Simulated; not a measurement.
## InAs (F-43m): stress along the axis against strain, fitted and tested on a withheld row

The database entry behind the starting cell differs from later determinations by our own check (about 0.4 % short), so it need not match the best structure at ambient conditions.

System: InAs (F-43m), 1 As and 1 In in the cell. From the study “InAs (F-43m) under uniaxial strain along [001]”.

Method: DFT r2SCAN, scalar-relativistic, plane waves, PAW; PAW set soft_1. Settings shared by all rows: cutoff 500 eV, Gaussian occupations, smearing width 0.01 eV. The PAW files were made for PBE; the program adapts parts of them to the functional of the run, but their partial waves stay those of PBE, an approximation that was not tested in this session. Only the zone centre was solved, so an instability at another wavevector cannot show here. The k mesh is shifted off Γ, so the gap on the mesh misses a band edge that lies there. The shift also lowers the symmetry that the program can use, which splits degenerate modes slightly; labels are left out.

Stress is positive in compression; energies are extrapolated to zero smearing, and E0 is that at rest; the edges not held and the atoms are relaxed in each cell; all runs use 12×12×12 k points and Gaussian smearing of 0.01 eV.

The table, with one value held back:

```tsv
strain (%)	stress along the axis (GPa)
-4	1.844
-3	1.420
-2	?
-1	0.497
0	0.002
1	-0.521
2	-1.063
3	-1.624
4	-2.203
```

What stress along the axis should the row at strain = -2 % hold? Fit a suitable law to the other rows.

**Law.** Hooke's law makes the stress proportional to the strain at first, and higher-order elasticity bends the line, so a cubic is fitted; stress is positive in compression. In symbols, σ = c0 + c1 x + c2 x² + c3 x³, x in %, with stress along the axis in GPa.

**Fit.** Least squares on 8 rows gives c0 = -2.0036e-4, c1 = -0.50944, c2 = -0.011238 and c3 = 2.2411e-4.

```tsv
strain (%)	computed	fit	computed − fit
-4	1.844	1.8434	0.0006
-3	1.420	1.4209	-0.0009
-1	0.497	0.4978	-0.0008
0	0.002	-0.0002	0.0022
1	-0.521	-0.5207	-0.0003
2	-1.063	-1.0622	-0.0008
3	-1.624	-1.6236	-0.0004
4	-2.203	-2.2034	0.0004
```

The slope at zero strain gives a Young’s modulus of −100 c1 = 50.9 GPa along [001].

**Prediction.** At strain = -2 % the law predicts 0.9719 GPa. The computed value is 0.971 GPa, 0.0009 below the prediction (0.1 % of it). The row lies between fitted rows, so this is an interpolation. The miss is about equal to the rms residual of the fit, 0.0010.

Wall times in the study that this comes from, which may hold more runs than are used here (r2SCAN, InAs, 2 atoms, cutoff 500 eV), all on 4 threads of AMD EPYC 9B45 (Zen 5), shared host:

| run | k-mesh | runs | wall time |
| --- | --- | --- | --- |
| cell relaxation | 10×10×10 | 1 | 5.8 s |
| cell relaxation | 12×12×12 | 9 | 7.5 to 38 s each |
| DFPT phonons | 12×12×12 | 9 | 43 s to 2.2 min each |

[Logs are printed without paths, hosts, clocks, repeated set-up lines and the standing remarks that a program may print on its own settings, such as how far it seeks lower states.]

[Hosts, paths, dates, database ids (printed as entryN), source tags and the programs' standing remarks are cut or masked in the printed files.]
